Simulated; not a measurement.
# Charge state +1 of Mg_i (4-fold void) in MgSc2S4 (Fd-3m), part 2 of 2

One charge state (+1) of a self-interstitial in MgSc2S4 (Fd-3m), run in a cell of 56 host atoms with 1 Mg put in.

Plane-wave PAW DFT, PBEsol; relaxation and single points of a defect supercell at fixed charge in a uniform background.

So far: Starting point; Geometry, PBEsol.

### Step 3. Single point on the relaxed structure

Level of this step: plane-wave PAW DFT, PBEsol; single point of a charged defect supercell on the structure relaxed with PBEsol.

Defect states can disperse in a cell of this size, so the energy is taken again at a 2×2×2 shifted mesh, on the relaxed structure. This run also reports how far each state near the gap is spread, and the spin density at the nuclei.

The sampling is now a 2×2×2 shifted mesh.

qp1_M1.point/input.yaml reads:

```yaml
crystal:
  checkpoint: "../qp1_M1.relax.run"
  host: checkpoint
total_charge: 1
basis:
  ecutwfc: 420
  xc_grid: 2
hamiltonian:
  xc: pbesol
kpoints:
  mp_grid: { grid: [2, 2, 2], shift: [0.5, 0.5, 0.5] }
magnetization:
  spin_polarized: true
  initial_magnetization: 1
  spin_locking: { lock_magnetization: hard }
scf:
  occupations: { method: fermi_dirac, width: 0.01 }
  max_iter: 80
output:
  forces: true
  eigenvalues: true
  charged_corrections:
    epsilon: 6.61
    static_epsilon: 15.67
    defect_position: [0.161988, 0.125, 0.088012]
  eigenstates: { localisation: true }
  populations: true
  efg: {}
checkpoint:
  read: "../qp1_M1.relax.run"
  write: "../qp1_M1.point.run"
  compress: false
  write_wavefunctions: false
  write_every: 100000
```

The run is started by

```console
> dft run input.yaml --threads 4 --pin off --max-ram 14131MiB --backend cpu --events-out ev --progress --plain --runs-dir out
```

Numbers of over 12 decimals in the logs are rounded to 6 here.

What it wrote:

```text
[...]
crystal.checkpoint: the structure is that of <dir>, a `relax` run, at its step 6: its result, under pbesol at a charge of 1 e; 57 atoms read, 0 with a starting moment; crystal.structure_sha256 for this input is
[...]
Crystal: 57 atoms, lattice volume = 1184.527 Å³
Basis set: ecut = 420 eV, 23031 PW (Γ), exchange–correlation on 144×144×144 points (8 copies of the dense FFT grid, shifted against one another)
Bands: 286, of which v1, the nominal top of the filled ones, is band 229 counted from 1 (228 counted from 0)
Symmetry: 1 space group operations
[...]
k-points: 4 of 8 (time reversal used)
[...]
Starting moments: Σ|m| = 1 μB on 57 of 57 sites; this step starts from the density that it was given
[...]
SCF iter   7: F=-79416.457546 eV  HF=-79416.457546 eV  |F-HF|=3.59e-9  |Δ(HF+E_count)|=   6.89e-8  Δρ=5.50e-7 (↑5.50e-7 ↓4.69e-7)  dr2=1.89e-8  dr2_m=3.53e-10  M=1.000 μB ∫|m|=1.074 μB  ethr=2.19e-11  ⟨swp⟩=9.4  Hψ=8297  notcnv=0
SCF 1 converged in 7 iterations: F = -79416.457546 eV  dr2 = 1.89e-8
[...]
SCF converged after 7 iterations
Stability checked in part: among states of this total moment the steps that led to this state did not find it unstable. No probe was made; neither looks for a lower state of another moment (fixed_total_moment; see scf.lower_state_search)
Magnetization: 1.0000 μB (229.0000 up, 228.0000 down)
Absolute magnetization: 1.0746 μB (∫|ρ↑−ρ↓|, with the PAW one-centre terms)
[...]
Per-site moments (μB) at R_I (Å): [(0.00571527, 0.936638), (0.00585303, 0.997922), (0.00585858, 0.997993), [... 54 left out ...]
Free energy (F): -79416.457546 eV
[...]
Internal energy: -79416.457503 eV  (E = F + TS)
E sigma→0 (E₀):  -79416.457525 eV
Entropy (-TS):   -0.000043 eV (-0.001 meV/atom)
Fermi energy:    7.892013 (↑ 7.942487, ↓ 6.954152) eV
[...]
--- Forces (eV/Å), atoms counted from 1 ---
  atom   1  Mg    -0.00769110    -0.00936993    -0.01533967
  atom   2  Mg    -0.00119758     0.00102697    -0.00070645
  [... 2 atoms left out ...]
  atom   5  Mg     0.01451978     0.01274275     0.00701068
  [... 11 atoms left out ...]
  atom  17  Sc     0.00556095    -0.00026255    -0.00620952
  [... 7 atoms left out ...]
  atom  25  S     -0.01131452     0.02568273     0.02689337
  [... 9 atoms left out ...]
  atom  35  S      0.00736290    -0.02699934    -0.02607997
  [... 1 atom left out ...]
  atom  37  S      0.02722408     0.02683528    -0.00852073
  [... 8 atoms left out ...]
  atom  46  S     -0.02675546     0.00946127    -0.02561485
  [... 2 atoms left out ...]
  atom  49  S     -0.02511428    -0.02554563     0.01004481
  [... 3 atoms left out ...]
  atom  53  S      0.02635981    -0.00912754     0.02754482
  [... 3 atoms left out ...]
  atom  57  Mg    -0.00807849     0.00084322     0.00687194
  max |Σ_I F_I| component: 1.69e-6 eV/Å
--- PAW observables at the nuclei: V_zz in 10²¹ V/m², potentials from the cell's mean, atoms counted from 1 ---
  atom   1  Mg V_zz =    -2.322781   η = 0.0158   by run symmetry: allowed
            electrostatic potential = -1100.668544 V   contact ρ = 7763.927055 e/Å³   contact ρ_s (e/Å³): all electrons +0.289887, valence +0.288042
  [... 6 lines on atoms farther from the defect left out ...]
  atom   5  Mg V_zz =    -2.322582   η = 0.0158   by run symmetry: allowed
[...]
atom  17  Sc V_zz =    -0.830311   η = 0.1394   by run symmetry: allowed
[...]
atom  25  S  V_zz =    +3.608840   η = 0.7501   by run symmetry: allowed
[...]
atom  35  S  V_zz =    +3.611975   η = 0.7459   by run symmetry: allowed
[...]
atom  37  S  V_zz =    +3.611573   η = 0.7458   by run symmetry: allowed
[...]
atom  46  S  V_zz =    +3.608902   η = 0.7486   by run symmetry: allowed
[...]
atom  49  S  V_zz =    +3.610190   η = 0.7503   by run symmetry: allowed
[...]
atom  53  S  V_zz =    +3.612145   η = 0.7473   by run symmetry: allowed
[...]
atom  57  Mg V_zz =    +0.015936   η = 0.0085   by run symmetry: allowed
[...]
--- Charged-cell corrections in eV (Makov–Payne, q = +1.000 e, ε = 6.610 of the electrons, 15.670 with the ions) ---
[...]
E_corr1          = +0.292086  (monopole, q²α_M/2εL)
  F Makov-Payne    = n/a  (the rows are of the electrons' constant alone; dft place-levels tells what screens the charge)
[...]
--- Band table (eV; the first three rows and the last of 8) ---
[...]
[... further k-points left out ...]
--- Löwdin populations: 57 sites ---
  site symbol       q [e]    m [muB]
     0     Mg      8.5684     0.0130
     1     Mg      8.5640     0.0125
  [... 2 atoms left out ...]
     4     Mg      8.5684     0.0130
  [... 11 atoms left out ...]
    16     Sc     10.1939     0.0720
  [... 7 atoms left out ...]
    24      S      6.7831    -0.0015
  [... 9 atoms left out ...]
    34      S      6.7822    -0.0015
  [... 1 atom left out ...]
    36      S      6.7821    -0.0015
  [... 8 atoms left out ...]
    45      S      6.7827    -0.0015
  [... 2 atoms left out ...]
    48      S      6.7832    -0.0015
  [... 3 atoms left out ...]
    52      S      6.7827    -0.0015
  [... 3 atoms left out ...]
    56     Mg      8.5667     0.0136
  spilling = 0.005274 (of n_electrons = 457.000000)
```

Run time: 2.9 min. Hardware: 4 threads of Intel Xeon Platinum 8375C at 2.90GHz (Ice Lake), shared host; peak memory 6.3 GiB.

Reading the cycles: dr2 is the Hartree energy of the density residual (eV), the measure of convergence; HF is the Harris–Foulkes estimate of the energy, which meets the free energy F at convergence.

Under PBEsol at a 2×2×2 shifted mesh the largest force component on this structure is 0.03 eV/Å.

From eigenstates.tsv, first k-point; energies on the run's zero. The participation number counts the atoms that a state is spread over, of 57; bands count from 0.

```csv
spin,band,energy (eV),occupation,participation,largest share on,share
down,222,5.558,1.00,16.3,S36,0.10
down,223,5.588,1.00,29.6,S32,0.07
down,224,5.588,1.00,29.6,S32,0.07
down,225,5.703,1.00,32.2,S29,0.05
down,226,5.957,1.00,36.6,S32,0.04
down,227,5.957,1.00,36.6,S32,0.04
down,228,7.911,0.00,31.5,Sc9,0.06
down,229,8.084,0.00,29.8,Sc14,0.05
down,230,8.084,0.00,29.8,Sc22,0.05
down,231,8.250,0.00,30.9,Sc17,0.06
down,232,8.250,0.00,30.9,Sc14,0.06
up,223,5.583,1.00,29.6,S32,0.07
up,224,5.583,1.00,29.6,S32,0.07
up,225,5.698,1.00,32.1,S29,0.05
up,226,5.953,1.00,36.6,S32,0.04
up,227,5.954,1.00,36.6,S32,0.04
up,228,7.821,1.00,29.7,Sc9,0.07
up,229,8.059,0.00,29.5,Sc14,0.05
up,230,8.059,0.00,29.5,Sc22,0.05
up,231,8.207,0.00,30.5,Sc17,0.06
up,232,8.207,0.00,30.5,Sc14,0.06
up,233,8.322,0.00,32.3,Sc12,0.06
```

Under PBEsol at the first k-point of a 2×2×2 shifted mesh, the highest filled state is spin up, spread over 30 of 57 atoms, and the lowest empty one, 0.09 eV above it, is spin down, spread over 31 of 57 atoms.

Löwdin populations of the atoms near the centre, and their excess over far atoms of the same element, which can also hold differences between inequivalent host sites (the log counts sites from 0):

```
atom  distance from the centre (Å)  electrons  excess
Mg57                          0.54      8.567   0.003
 S49                          2.27      6.783   0.092
 S25                          2.27      6.783   0.092
 S53                          2.68      6.783   0.091
 S46                          2.68      6.783   0.091
 Mg5                          2.78      8.568   0.004
 Mg1                          2.78      8.568   0.004
 S35                          3.04      6.782   0.091
```

The largest moments in the atoms' spheres: Sc11 0.05, Sc9 0.05, Sc10 0.05, Sc19 0.04, Sc22 0.04, Sc17 0.04 μB.

Isotropic hyperfine couplings from the contact spin densities (Fermi contact term with core polarisation, no dipolar part), the largest:

| atom | isotope | distance from the centre (Å) | contact spin density (e/Å³) | A (MHz) |
| --- | --- | --- | --- | --- |
| Mg5 | 25Mg | 2.78 | 0.290 | -11.8 |
| Mg1 | 25Mg | 2.78 | 0.290 | -11.8 |
| Mg57 | 25Mg | 0.54 | 0.266 | -10.8 |
| Mg4 | 25Mg | 5.43 | 0.262 | -10.6 |
| Mg3 | 25Mg | 5.79 | 0.262 | -10.6 |
| Mg6 | 25Mg | 5.43 | 0.262 | -10.6 |
| Mg7 | 25Mg | 5.79 | 0.262 | -10.6 |
| Mg2 | 25Mg | 6.13 | 0.262 | -10.6 |
| Mg8 | 25Mg | 6.14 | 0.262 | -10.6 |
| Sc16 | 45Sc | 6.46 | 0.0239 | 3.9 |

### Step 4. Outcome

```yaml
charge: +1
total_moment: 1.00 μB, locked in the input
energy_gained_in_the_first_finished_relaxation_of_this_state_as_set_up: 2.67 eV, from the start as set up
largest_displacement_from_the_places_given_at_the_start: 0.53 Å
neighbours_of_mg57: S 2.62, S 2.62, S 2.62, S 2.62, S 2.63, S 2.63 Å
highest_filled_state_at_the_first_k_point: spin up, spread over 30 of 57 atoms
lowest_empty_state_at_the_first_k_point: 0.09 eV above it, spin down, spread over 31 of 57 atoms
```

**Reading.** At charge +1 the cell relaxes by 2.67 eV from its start (a figure that depends in part on that start) in its first finished relaxation; after the last one (PBEsol) atoms stand up to 0.53 Å from the places given at the start; at the first k-point the highest filled state is spread over 30 of 57 atoms and the lowest empty one lies 0.09 eV above it. The energy fell by 2.673 eV from the randomly displaced start; against the sites as typed, Mg57 ends farthest off, by 0.53 Å, once the mean shift is taken out. Under PBEsol the spin or a carrier reads as spread out; as far as it is, those hyperfine couplings shrink as the cell grows and aren't those of a centre alone. What this leaves open: PBEsol makes the gap too small and tends to spread out bound carriers.

[Logs are printed without paths, hosts, clocks, repeated set-up lines and the standing remarks that a program may print on its own settings, such as how far it seeks lower states.]

[Hosts, paths, dates, database ids (printed as entryN), source tags and the programs' standing remarks are cut or masked in the printed files.]

[A defect's name tells the site on which it was built; relaxed atoms can leave that site.]

[For some hosts the program warned that the k-mesh of the response run may be too coarse for force constants and the static dielectric constant; such warnings are not shown here.]
